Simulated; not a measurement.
# Li5SbO5 (C2/m): V_Li (site 1), q = +1

Aim: the structure, spin and electronic states of V_Li (site 1) in Li5SbO5 (C2/m) with charge +1. The model is a cell of 88 host atoms with 1 Li taken out.

Main program and level: unnamed code; plane-wave PAW DFT, PBEsol; relaxation and single points of a defect supercell at fixed charge in a uniform background.

## (1) Set-up

The cell holds 87 atoms: 39 Li, 8 Sb and 40 O. Its edges and angles: a = 10.478 Å, b = 10.478 Å, c = 11.601 Å, α = 107.4°, β = 107.4°, γ = 45.2°. It derives from Li5SbO5 (space group C2/m). Nearest the centre at fractional (0.656, 0.656, 0.570): O73 at 2.00 Å, O66 at 2.05 Å, O44 at 2.05 Å, O86 at 2.07 Å, O84 at 2.22 Å, Li25 at 2.62 Å, Li47 at 2.62 Å, Li60 at 2.67 Å. The cell carries charge +1.

Structure file:

```xyz
87
Lattice="9.6725 -4.0286 -0.0043 9.6725 4.0286 -0.0043 -3.7619 0.0000 10.9737" Properties=species:S:1:pos:R:3 pbc="T T T"
Li    1.5529    0.0000    3.6041
Li   -0.9405    0.0000    2.7434
Li    5.0423    0.0000    4.7159
Li    2.7493    0.0000    0.7667
Li    6.2387    0.0000    1.8784
Sb    0.0000    0.0000    0.0000
O    -0.1504    0.0000    4.5302
O     4.8363    0.0000   -0.0021
O     6.8633    0.0000    3.7355
O     0.9282    0.0000    1.7471
O     7.9420    0.0000    0.9524
Li   -0.3281    0.0000    9.0909
Li   -2.8214    0.0000    8.2302
Li    3.1614    0.0000   10.2027
Li    0.8683    0.0000    6.2535
Li    4.3578    0.0000    7.3653
Sb   -1.8809    0.0000    5.4868
O    -2.0313    0.0000   10.0170
O     2.9553    0.0000    5.4847
O     4.9824    0.0000    9.2223
O    -0.9527    0.0000    7.2339
O     6.0611    0.0000    6.4392
Li    6.3891    2.0143    3.6020
Li    3.8958    2.0143    2.7413
Li    9.8786    2.0143    4.7137
Li    7.5855    2.0143    0.7645
Li   11.0750    2.0143    1.8763
Sb    4.8363    2.0143   -0.0021
O     4.6858    2.0143    4.5281
O     9.6725    2.0143   -0.0043
O    11.6996    2.0143    3.7333
O     5.7645    2.0143    1.7450
O    12.7783    2.0143    0.9502
Li    4.5082    2.0143    9.0888
Li    2.0149    2.0143    8.2281
Li    7.9977    2.0143   10.2006
Li    5.7046    2.0143    6.2514
Li    9.1941    2.0143    7.3631
Sb    2.9553    2.0143    5.4847
O     2.8049    2.0143   10.0149
O     7.7916    2.0143    5.4826
O     9.8187    2.0143    9.2202
O     3.8836    2.0143    7.2318
O    10.8974    2.0143    6.4371
Li    6.3891   -2.0143    3.6020
Li    3.8958   -2.0143    2.7413
Li    9.8786   -2.0143    4.7137
Li    7.5855   -2.0143    0.7645
Li   11.0750   -2.0143    1.8763
Sb    4.8363   -2.0143   -0.0021
O     4.6858   -2.0143    4.5281
O     9.6725   -2.0143   -0.0043
O    11.6996   -2.0143    3.7333
O     5.7645   -2.0143    1.7450
O    12.7783   -2.0143    0.9502
Li    4.5082   -2.0143    9.0888
Li    2.0149   -2.0143    8.2281
Li    7.9977   -2.0143   10.2006
Li    5.7046   -2.0143    6.2514
Li    9.1941   -2.0143    7.3631
Sb    2.9553   -2.0143    5.4847
O     2.8049   -2.0143   10.0149
O     7.7916   -2.0143    5.4826
O     9.8187   -2.0143    9.2202
O     3.8836   -2.0143    7.2318
O    10.8974   -2.0143    6.4371
Li   11.2254    0.0000    3.5999
Li    8.7321    0.0000    2.7391
Li   14.7149    0.0000    4.7116
Li   12.4218    0.0000    0.7624
Li   15.9112    0.0000    1.8742
Sb    9.6725    0.0000   -0.0043
O     9.5221    0.0000    4.5259
O    14.5088    0.0000   -0.0064
O    16.5359    0.0000    3.7312
O    10.6008    0.0000    1.7428
O    17.6145    0.0000    0.9481
Li    9.3445    0.0000    9.0867
Li    6.8511    0.0000    8.2260
Li   12.8339    0.0000   10.1984
Li   14.0303    0.0000    7.3610
Sb    7.7916    0.0000    5.4826
O     7.6412    0.0000   10.0127
O    12.6279    0.0000    5.4804
O    14.6549    0.0000    9.2180
O     8.7198    0.0000    7.2296
O    15.7336    0.0000    6.4349
```

The host's dielectric constants go in as inputs: (3.28, 3.42, 3.24) for the electrons alone, principal values (10.17, 11.71, 14.19) with the ions, from a response run on this crystal (DFPT, PBEsol) at that run's own cell.

The cell's shortest repeat is 8.1 Å.

## (2) Relaxation, PBEsol

Random displacements of about 0.05 Å break the site symmetry at the start, so that the relaxation can reach a distorted minimum if there is one. Forces are taken at one point at (¼, ¼, ¼). The cell holds 1 electron fewer than the neutral one, with a uniform background that keeps it neutral on the whole.

A first try with fixed occupations did not converge (80 cycles in all, 64 s). This run has a Fermi–Dirac width of 0.01 eV.

qp1.relax_smeared/input.yaml

```yaml
crystal:
  lattice:
    - [4.83626049, -2.01428815, -0.002135]
    - [4.83626049, 2.01428815, -0.002135]
    - [-1.88092547, 0.0, 5.48682516]
  atoms:
    - { symbol: Li, position: [0.28832333, 0.28832333, 0.65709259] }
    - { symbol: Li, position: [0.0, 0.0, 0.5] }
    - { symbol: Li, position: [0.6885477, 0.6885477, 0.86002782] }
    - { symbol: Li, position: [0.3114523, 0.3114523, 0.13997218] }
    - { symbol: Li, position: [0.71167667, 0.71167667, 0.34290741] }
    - { symbol: Sb, position: [0.0, 0.0, 0.0] }
    - { symbol: O, position: [0.14502679, 0.14502679, 0.82576217] }
    - { symbol: O, position: [0.5, 0.5, 0.0] }
    - { symbol: O, position: [0.84208943, 0.84208943, 0.68146151] }
    - { symbol: O, position: [0.15791057, 0.15791057, 0.31853849] }
    - { symbol: O, position: [0.85497321, 0.85497321, 0.17423783] }
  supercell: [2, 2, 2]
  defects: [{ vacancy: 80 }]
total_charge: 1
basis:
  ecutwfc: 420
  xc_grid: 2
hamiltonian:
  xc: pbesol
kpoints:
  mp_grid: { grid: [1, 1, 1], shift: [0.25, 0.25, 0.25] }
scf:
  occupations: { method: fermi_dirac, width: 0.01 }
  max_iter: 80
output:
  forces: true
  charged_corrections:
    epsilon: [3.28, 3.42, 3.24]
    static_epsilon: [[14.06, 0.0, 0.71], [0.0, 11.71, 0.0], [0.71, 0.0, 10.3]]
relax:
  f_tol: 0.02
  max_steps: 80
  random_displacement: { amplitude: 0.05, seed: 3417 }
checkpoint:
  write: "../qp1.relax_smeared.run"
  compress: false
  write_wavefunctions: true
  write_every: 100000
```

Started as:

```bash
dft run input.yaml --threads 4 --pin off --max-ram 7536MiB --backend cpu --events-out ev --progress --plain --runs-dir out
```

Numbers of over 12 decimals in the logs are rounded to 6 here.

Log:

```text
[... repeated set-up lines and file paths are left out, and long positions are rounded to six places ...]
Engine: dft, aarch64-unknown-linux-gnu
Pseudopotentials: kind: paw
Pseudopotential: Li, paw, valence charge 3, recommended cutoff 420 eV (normal), Li.paw
Pseudopotential: Sb, paw, valence charge 15, recommended cutoff 420 eV (normal), Sb.paw
Pseudopotential: O, paw, valence charge 6, recommended cutoff 420 eV (normal), O.paw
Functional definition: PBEsol
  exchange = pbesol_x
  correlation = pbesol_c
Crystal: 87 atoms, lattice volume = 855.080 Å³
Basis set: ecut = 420 eV, 16739 PW (Γ), exchange–correlation on 144×144×160 points (8 copies of the dense FFT grid, shifted against one another)
Bands: 325, of which v1, the nominal top of the filled ones, is band 238 counted from 1 (237 counted from 0)
Symmetry: 1 space group operations
k-points: 1
Non-local potential: Li, projectors of the file, l = 0: 3, l = 1: 2, l = 2: 1
Non-local potential: Sb, projectors of the file, l = 0: 2, l = 1: 2, l = 2: 2, l = 3: 2
Non-local potential: O, projectors of the file, l = 0: 2, l = 1: 2, l = 2: 1
PAW form: soft (Blöchl's): semilocal exchange-correlation on the pseudo side does not see the compensation charge
PAW frozen core: Sb, regenerated for the run's functional, and the local potential with it (the file was generated under x = pbe(κ = 0.804, μ = 0.219515), c = pbe(β = 0.066725))
PAW frozen core: O, regenerated for the run's functional, and the local potential with it (the file was generated under x = pbe(κ = 0.804, μ = 0.219515), c = pbe(β = 0.066725))
PAW one-centre angular grid: Li, 110 points (default); XC on 64 Gauss nodes
PAW one-centre angular grid: Sb, 590 points (default); XC on 64 Gauss nodes
PAW one-centre angular grid: O, 110 points (default); XC on 64 Gauss nodes
Initial density: superposition of atomic densities (neutral atoms scaled as one to the charged cell's electrons: chi_scale 0, normalization atom), corrected by the library's trained network
Initial wavefunctions: pseudopotential atomic-orbital guess
Functional: x = pbesol(κ = 0.804, μ = 0.123457), c = pbesol(β = 0.046)
SCF iter   1: F=—  HF=-81682.161374 eV  |F-HF|=—  |Δ(HF+E_count)|=         —  Δρ=2.46e-2  dr2=7.95e0  ethr=1.77e-3  ⟨swp⟩=5.0  Hψ=1284  notcnv=0  defer=61
preconditioner: auto → Resta (q_TF=auto, 2.475 Å⁻¹)  ε∞=3.3  [insulator: Δε(μ)=0.208 eV  Ē_g=14.918 eV  σ=0.010 eV  W_gap=1.00  n_scr=210 (ndim 8)  ℏωp=22.6 eV  f_vac=0.091  D(μ)=0.01/eV (n_scr^D=0)  ε∞_Penn≈3.3]
SCF iter   2: F=—  HF=-81682.414778 eV  |F-HF|=—  |Δ(HF+E_count)|=   2.53e-1  Δρ=3.09e-2  dr2=9.95e0  ethr=1.67e-3  ⟨swp⟩=2.0  Hψ=538  notcnv=0  defer=82
SCF iter   3: F=—  HF=-81681.264904 eV  |F-HF|=—  |Δ(HF+E_count)|=    1.15e0  Δρ=2.48e-2  dr2=7.44e0  ethr=1.67e-3  ⟨swp⟩=2.0  Hψ=395  notcnv=0  defer=82
SCF iter   4: F=—  HF=-81681.107686 eV  |F-HF|=—  |Δ(HF+E_count)|=   1.57e-1  Δρ=1.84e-2  dr2=4.36e0  ethr=1.56e-3  ⟨swp⟩=1.0  Hψ=243  notcnv=0  defer=82
SCF iter   5: F=—  HF=-81680.957510 eV  |F-HF|=—  |Δ(HF+E_count)|=   1.50e-1  Δρ=8.65e-3  dr2=1.06e0  ethr=9.15e-4  ⟨swp⟩=1.0  Hψ=243  notcnv=0  defer=82
SCF iter   6: F=—  HF=-81680.938928 eV  |F-HF|=—  |Δ(HF+E_count)|=   1.86e-2  Δρ=1.08e-2  dr2=1.16e0  ethr=2.23e-4  ⟨swp⟩=1.0  Hψ=374  notcnv=0  defer=82
SCF iter   7: F=—  HF=-81680.917623 eV  |F-HF|=—  |Δ(HF+E_count)|=   2.13e-2  Δρ=7.50e-3  dr2=7.55e-1  ethr=2.23e-4  ⟨swp⟩=2.0  Hψ=247  notcnv=0  defer=82
SCF iter   8: F=—  HF=-81680.892118 eV  |F-HF|=—  |Δ(HF+E_count)|=   2.55e-2  Δρ=3.17e-3  dr2=1.24e-1  ethr=1.59e-4  ⟨swp⟩=1.0  Hψ=243  notcnv=0  defer=82
SCF iter   9: F=—  HF=-81680.888246 eV  |F-HF|=—  |Δ(HF+E_count)|=   3.87e-3  Δρ=2.21e-3  dr2=6.50e-2  ethr=2.60e-5  ⟨swp⟩=1.0  Hψ=243  notcnv=0  defer=82
SCF iter  10: F=—  HF=-81680.885363 eV  |F-HF|=—  |Δ(HF+E_count)|=   2.88e-3  Δρ=1.37e-3  dr2=2.41e-2  ethr=1.37e-5  ⟨swp⟩=2.0  Hψ=245  notcnv=0  defer=82
SCF iter  11: F=—  HF=-81680.883999 eV  |F-HF|=—  |Δ(HF+E_count)|=   1.36e-3  Δρ=9.06e-4  dr2=8.98e-3  ethr=5.06e-6  ⟨swp⟩=2.0  Hψ=244  notcnv=0  defer=82
SCF iter  12: F=—  HF=-81680.883039 eV  |F-HF|=—  |Δ(HF+E_count)|=   9.60e-4  Δρ=6.61e-4  dr2=5.38e-3  ethr=1.89e-6  ⟨swp⟩=1.0  Hψ=325  notcnv=0  defer=82
SCF iter  13: F=—  HF=-81680.882740 eV  |F-HF|=—  |Δ(HF+E_count)|=   2.99e-4  Δρ=4.68e-4  dr2=3.05e-3  ethr=1.13e-6  ⟨swp⟩=1.0  Hψ=243  notcnv=0  defer=82
SCF iter  14: F=—  HF=-81680.882511 eV  |F-HF|=—  |Δ(HF+E_count)|=   2.29e-4  Δρ=2.42e-4  dr2=7.77e-4  ethr=6.40e-7  ⟨swp⟩=1.0  Hψ=243  notcnv=0  defer=82
SCF iter  15: F=—  HF=-81680.882456 eV  |F-HF|=—  |Δ(HF+E_count)|=   5.53e-5  Δρ=1.53e-4  dr2=3.34e-4  ethr=1.63e-7  ⟨swp⟩=1.0  Hψ=243  notcnv=0  defer=82
SCF iter  16: F=—  HF=-81680.882441 eV  |F-HF|=—  |Δ(HF+E_count)|=   1.46e-5  Δρ=1.13e-4  dr2=1.60e-4  ethr=7.01e-8  ⟨swp⟩=1.0  Hψ=243  notcnv=0  defer=82
SCF iter  17: F=—  HF=-81680.882429 eV  |F-HF|=—  |Δ(HF+E_count)|=   1.15e-5  Δρ=6.68e-5  dr2=5.68e-5  ethr=3.36e-8  ⟨swp⟩=1.0  Hψ=243  notcnv=0  defer=82
SCF iter  18: F=—  HF=-81680.882424 eV  |F-HF|=—  |Δ(HF+E_count)|=   5.04e-6  Δρ=4.17e-5  dr2=1.99e-5  ethr=1.19e-8  ⟨swp⟩=1.0  Hψ=243  notcnv=0  defer=82
SCF iter  19: F=-81680.882416 eV  HF=-81680.882423 eV  |F-HF|=7.70e-6  |Δ(HF+E_count)|=   8.87e-7  Δρ=2.68e-5  dr2=8.60e-6  ethr=2.10e-9  ⟨swp⟩=3.0  Hψ=766  notcnv=0
SCF 1 converged in 19 iterations: F = -81680.882416 eV  dr2 = 8.60e-6
  greatest PAW one-centre occupation: 1.000 electrons in one spin orbital (limit 2), on the Li atom at site 2 (counted from 0), in its partial waves of l = 0
relax step   1: F+E_penalty+E_count = -81680.88241574 eV  Δ(F+E_penalty+E_count) = +0.000e0 eV  max|allowed force component| = 2.619e0 eV/Å  Δτ_max = 0.0000 Å  (19 SCF iters, dr2 threshold 1.00e-5 eV, accepted)
[... the SCF cycles and remarks between the steps are left out from here to the last step ...]
relax step   2: F+E_penalty+E_count = -81682.01506962 eV  Δ(F+E_penalty+E_count) = -1.133e0 eV  max|allowed force component| = 9.108e-1 eV/Å  Δτ_max = 0.1109 Å  (12 SCF iters, dr2 threshold 1.00e-4 eV, accepted)
relax step   3: F+E_penalty+E_count = -81682.37639613 eV  Δ(F+E_penalty+E_count) = -3.613e-1 eV  max|allowed force component| = 1.479e-1 eV/Å  Δτ_max = 0.1428 Å  (14 SCF iters, dr2 threshold 5.18e-5 eV, accepted)
relax step   4: F+E_penalty+E_count = -81682.39314637 eV  Δ(F+E_penalty+E_count) = -1.675e-2 eV  max|allowed force component| = 5.397e-2 eV/Å  Δτ_max = 0.0498 Å  (13 SCF iters, dr2 threshold 1.37e-6 eV, accepted)
[...]
relax step  10: F+E_penalty+E_count = -81682.39612336 eV  Δ(F+E_penalty+E_count) = -4.078e-5 eV  max|allowed force component| = 4.502e-3 eV/Å  Δτ_max = 0.0018 Å  (9 SCF iters, accepted)
relax step  11: F+E_penalty+E_count = -81682.39616211 eV  Δ(F+E_penalty+E_count) = -3.876e-5 eV  max|allowed force component| = 4.174e-3 eV/Å  Δτ_max = 0.0036 Å  (10 SCF iters, accepted)
relax step  12: F+E_penalty+E_count = -81682.39621253 eV  Δ(F+E_penalty+E_count) = -5.042e-5 eV  max|allowed force component| = 8.160e-3 eV/Å  Δτ_max = 0.0064 Å  (9 SCF iters, accepted)
relax step  13: F+E_penalty+E_count = -81682.39637696 eV  Δ(F+E_penalty+E_count) = -1.644e-4 eV  max|allowed force component| = 2.034e-2 eV/Å  Δτ_max = 0.0221 Å  (12 SCF iters, accepted)
relax step  14: F+E_penalty+E_count = -81682.39617304 eV  Δ(F+E_penalty+E_count) = +2.039e-4 eV  max|allowed force component| = 4.321e-2 eV/Å  Δτ_max = 0.0666 Å  (13 SCF iters, dr2 threshold 4.14e-7 eV, rejected (line search))
SCF iter   1: F=—  HF=-81682.399658 eV  |F-HF|=—  |Δ(HF+E_count)|=         —  Δρ=1.56e-3  dr2=1.84e-2  ethr=2.37e-5  ⟨swp⟩=5.0  Hψ=828  notcnv=0  defer=82
SCF iter   2: F=—  HF=-81682.398048 eV  |F-HF|=—  |Δ(HF+E_count)|=   1.61e-3  Δρ=6.86e-4  dr2=3.85e-3  ethr=3.87e-6  ⟨swp⟩=2.0  Hψ=575  notcnv=0  defer=82
SCF iter   3: F=—  HF=-81682.397903 eV  |F-HF|=—  |Δ(HF+E_count)|=   1.45e-4  Δρ=4.76e-4  dr2=2.96e-3  ethr=8.09e-7  ⟨swp⟩=2.0  Hψ=440  notcnv=0  defer=82
SCF iter   4: F=—  HF=-81682.397728 eV  |F-HF|=—  |Δ(HF+E_count)|=   1.74e-4  Δρ=2.82e-4  dr2=1.31e-3  ethr=6.23e-7  ⟨swp⟩=2.0  Hψ=280  notcnv=0  defer=82
SCF iter   5: F=—  HF=-81682.397640 eV  |F-HF|=—  |Δ(HF+E_count)|=   8.83e-5  Δρ=1.64e-4  dr2=3.77e-4  ethr=2.75e-7  ⟨swp⟩=1.0  Hψ=243  notcnv=0  defer=82
SCF iter   6: F=—  HF=-81682.397638 eV  |F-HF|=—  |Δ(HF+E_count)|=   1.69e-6  Δρ=9.82e-5  dr2=1.49e-4  ethr=7.92e-8  ⟨swp⟩=1.0  Hψ=243  notcnv=0  defer=82
SCF iter   7: F=—  HF=-81682.397632 eV  |F-HF|=—  |Δ(HF+E_count)|=   6.62e-6  Δρ=6.13e-5  dr2=5.91e-5  ethr=3.13e-8  ⟨swp⟩=2.0  Hψ=272  notcnv=0  defer=82
SCF iter   8: F=—  HF=-81682.397173 eV  |F-HF|=—  |Δ(HF+E_count)|=   4.59e-4  Δρ=3.56e-5  dr2=1.87e-5  ethr=1.24e-8  ⟨swp⟩=2.0  Hψ=335  notcnv=0  defer=82
SCF iter   9: F=—  HF=-81682.397172 eV  |F-HF|=—  |Δ(HF+E_count)|=   1.32e-6  Δρ=2.08e-5  dr2=5.63e-6  ethr=3.94e-9  ⟨swp⟩=2.0  Hψ=248  notcnv=0  defer=82
SCF iter  10: F=—  HF=-81682.397171 eV  |F-HF|=—  |Δ(HF+E_count)|=   3.71e-7  Δρ=1.50e-5  dr2=2.78e-6  ethr=1.18e-9  ⟨swp⟩=2.0  Hψ=262  notcnv=0  defer=82
SCF iter  11: F=—  HF=-81682.397171 eV  |F-HF|=—  |Δ(HF+E_count)|=   1.71e-7  Δρ=1.04e-5  dr2=1.31e-6  ethr=5.84e-10  ⟨swp⟩=1.0  Hψ=243  notcnv=0  defer=82
SCF iter  12: F=—  HF=-81682.397171 eV  |F-HF|=—  |Δ(HF+E_count)|=   1.24e-7  Δρ=6.41e-6  dr2=5.09e-7  ethr=2.76e-10  ⟨swp⟩=1.0  Hψ=243  notcnv=0  defer=82
SCF iter  13: F=—  HF=-81682.397171 eV  |F-HF|=—  |Δ(HF+E_count)|=   4.37e-8  Δρ=3.78e-6  dr2=1.58e-7  ethr=1.07e-10  ⟨swp⟩=2.0  Hψ=244  notcnv=0  defer=82
SCF iter  14: F=-81682.397171 eV  HF=-81682.397171 eV  |F-HF|=4.89e-8  |Δ(HF+E_count)|=   1.31e-8  Δρ=2.19e-6  dr2=5.56e-8  ethr=2.10e-11  ⟨swp⟩=4.0  Hψ=768  notcnv=0
SCF 15 converged in 14 iterations: F = -81682.397171 eV  dr2 = 5.56e-8
relax step  15: F+E_penalty+E_count = -81682.39717080 eV  Δ(F+E_penalty+E_count) = -7.938e-4 eV  max|allowed force component| = 6.646e-3 eV/Å  Δτ_max = 0.0333 Å  (14 SCF iters, accepted)
NSCF: frozen V_eff on 1 k-points
the band table was solved once a step of the walk had ended and its energy, with any forces and stress, was formed, with the checks that follow a solve (1387 applications of the Hamiltonian). They found nothing against the state; [...]
SCF converged after 14 iterations
Free energy (F): -81682.397171 eV
Harris-Foulkes:  -81682.397171 eV  (|F-HF|=4.89e-8)
Internal energy: -81682.365635 eV  (E = F + TS)
E sigma→0 (E₀):  -81682.381403 eV
Entropy (-TS):   -0.031535 eV (-0.362 meV/atom)
Fermi energy:    4.743309 eV
--- Per-component energies (eV) ---
  E_band       = -5073.098804
  E_kinetic    = 9586.977236
  E_local      = -36255.449096  (includes V_loc(G=0)·N_el)
  E_nonlocal   = 3634.821411
  E_hartree    = 14509.757341
  E_xc         = -4455.913632
  E_vxc        = -5090.106902  (∫ρ·V_xc dr)
  E_paw        = -42935.783953  (= ΣΔE_a)
  E_vpaw       = -5968.956795  (= ΣTr[D̂ρ^β])
  E_aug_tail   = 0.098042  (compensation charges beyond the density's cutoff)
  E_ewald      = -25770.939356
  E_core_change = 4.066372  (= ΣΔE_core)
  E_smearing   = -0.031535  (= −TS)
  E_closure    = 0.000000  (closes the sum)
  E_deformation_potential = 16.289231  (in the stress; not in F)
  Σ components = -81682.397171   (vs F -81682.397171, Δ=0.00e0)
--- Forces (eV/Å), atoms counted from 1 ---
  atom   1  Li    -0.00192675     0.00000202     0.00090206
  atom   2  Li    -0.00088219     0.00089944    -0.00114217
  [... 22 atoms left out ...]
  atom  25  Li    -0.00103112    -0.00079001     0.00416601
  [... 12 atoms left out ...]
  atom  38  Li    -0.00056496     0.00278681    -0.00350766
  [... 5 atoms left out ...]
  atom  44  O     -0.00006963     0.00127093    -0.00023890
  [... 2 atoms left out ...]
  atom  47  Li    -0.00152172    -0.00205038     0.00118983
  [... 12 atoms left out ...]
  atom  60  Li     0.00025383    -0.00109835    -0.00168988
  [... 5 atoms left out ...]
  atom  66  O     -0.00086646    -0.00067261    -0.00135958
  atom  67  Li    -0.00002300    -0.00008652     0.00105407
  [... 5 atoms left out ...]
  atom  73  O      0.00367982    -0.00312226    -0.00178696
  [... 10 atoms left out ...]
  atom  84  O      0.00183333    -0.00432197    -0.00157262
  [... 1 atom left out ...]
  atom  86  O      0.00411242    -0.00073567     0.00455293
  [... 1 atom left out ...]
  max |Σ_I F_I| component: 1.24e-4 eV/Å
--- Charged-cell corrections in eV (Makov–Payne, q = +1.000 e, ε = [[14.060, 0.000, 0.710], [0.000, 11.710, 0.000], [0.710, 0.000, 10.300]]) ---
  F (periodic)     = -81682.397171  (uncorrected; the corrections below are reported, never added to it)
  E_corr1          = +0.174125  (monopole, q²α_M/2ε̄L, of the cell on which ε is isotropic)
  F Makov-Payne    = -81682.223046  (F + E_corr1; no measured alignment; for a localised charge, not one spread in a band: unchecked)
  no potential alignment in this run, which stands beside a crystal: run the host's input off dft write-host-input, and read the two finished runs by dft place-levels (neither reads a slab, a wire or a sheet, whose cell leaves a vacuum)
--- Band table (eV) ---
  k-point 0: bands = ["-37.5157", "-37.5016", "-37.4704", "-37.4453", [... 317 left out ...] "17.0617", "17.1438", "17.1796", "17.3962"]
--- Relaxed structure (15 steps of the walk, 14 accepted, 0 SCFs on fresh bases) ---
  F+E_penalty+E_count = -81682.39717080 eV   max|allowed force component| = 6.646e-3 eV/Å
  atoms:
    - { symbol: Li, position: [0.144873, 0.144675, 0.330748] }
    - { symbol: Li, position: [-0.000308, 0.002304, 0.250037] }
    [... 22 atoms left out ...]
    - { symbol: Li, position: [0.353496, 0.837367, 0.433916] }
    [... 12 atoms left out ...]
    - { symbol: Li, position: [0.366758, 0.850957, 0.672011] }
    [... 5 atoms left out ...]
    - { symbol: O, position: [0.410923, 0.946969, 0.587994] }
    [... 2 atoms left out ...]
    - { symbol: Li, position: [0.838895, 0.353199, 0.435316] }
    [... 12 atoms left out ...]
    - { symbol: Li, position: [0.846227, 0.367121, 0.668706] }
    [... 5 atoms left out ...]
    - { symbol: O, position: [0.948338, 0.409737, 0.588367] }
    - { symbol: Li, position: [0.643014, 0.641961, 0.331222] }
    [... 5 atoms left out ...]
    - { symbol: O, position: [0.569128, 0.565978, 0.405778] }
    [... 10 atoms left out ...]
    - { symbol: O, position: [0.760372, 0.759610, 0.502055] }
    [... 1 atom left out ...]
    - { symbol: O, position: [0.568109, 0.579687, 0.664722] }
    [... 1 atom left out ...]
```

Elapsed: 4.6 min, on 4 threads of Arm Neoverse V1, shared host; peak memory 1.9 GiB.

Relaxation path:

| step | energy less that of the first step (eV) | largest force component (eV/Å) |
| --- | --- | --- |
| 1 | 0.0000 | 2.6193 |
| 2 | -1.1327 | 0.9108 |
| 3 | -1.4940 | 0.1479 |
| 4 | -1.5107 | 0.0540 |
| 5 | -1.5128 | 0.0332 |
| 6 | -1.5132 | 0.0163 |
| 7 | -1.5135 | 0.0058 |
| 8 | -1.5136 | 0.0068 |
| 9 | -1.5137 | 0.0071 |
| 10 | -1.5137 | 0.0045 |
| 11 | -1.5137 | 0.0042 |
| 12 | -1.5138 | 0.0082 |
| 13 | -1.5140 | 0.0203 |
| 14 | -1.5138 | 0.0432 |
| 15 | -1.5148 | 0.0066 |

Relaxation step 14 was tried and not accepted.

The atoms that moved most (Å, from the sites as typed, ahead of the random displacement, the mean shift of all atoms taken out):

| atom | dx | dy | dz | length |
| --- | --- | --- | --- | --- |
| O84 | 0.187 | -0.001 | 0.021 | 0.188 |
| O19 | 0.099 | -0.002 | -0.125 | 0.160 |
| O66 | 0.026 | -0.154 | 0.012 | 0.157 |
| O44 | 0.026 | 0.147 | 0.008 | 0.149 |
| O86 | -0.117 | 0.048 | 0.058 | 0.139 |
| O73 | -0.068 | -0.011 | -0.080 | 0.105 |
| O63 | 0.037 | 0.003 | 0.093 | 0.100 |
| O41 | -0.026 | -0.002 | -0.093 | 0.097 |

The largest force component ends at 0.0066 eV/Å, within the tolerance of 0.02 eV/Å. The energy fell by 1.51 eV, counted from the randomly displaced start.

The atoms nearest to the centre after the run:

| atom | distance (Å) |
| --- | --- |
| O73 | 2.104 |
| O86 | 2.201 |
| O44 | 2.202 |
| O66 | 2.212 |
| O84 | 2.392 |
| Li47 | 2.536 |
| Li25 | 2.541 |
| Li60 | 2.577 |
| Li38 | 2.593 |

[end of part 1 of 2]

[Logs are printed without paths, hosts, clocks, repeated set-up lines and the standing remarks that a program may print on its own settings, such as how far it seeks lower states.]

[Hosts, paths, dates, database ids (printed as entryN), source tags and the programs' standing remarks are cut or masked in the printed files.]

[A defect's name tells the site on which it was built; relaxed atoms can leave that site.]

[For some hosts the program warned that the k-mesh of the response run may be too coarse for force constants and the static dielectric constant; such warnings are not shown here.]
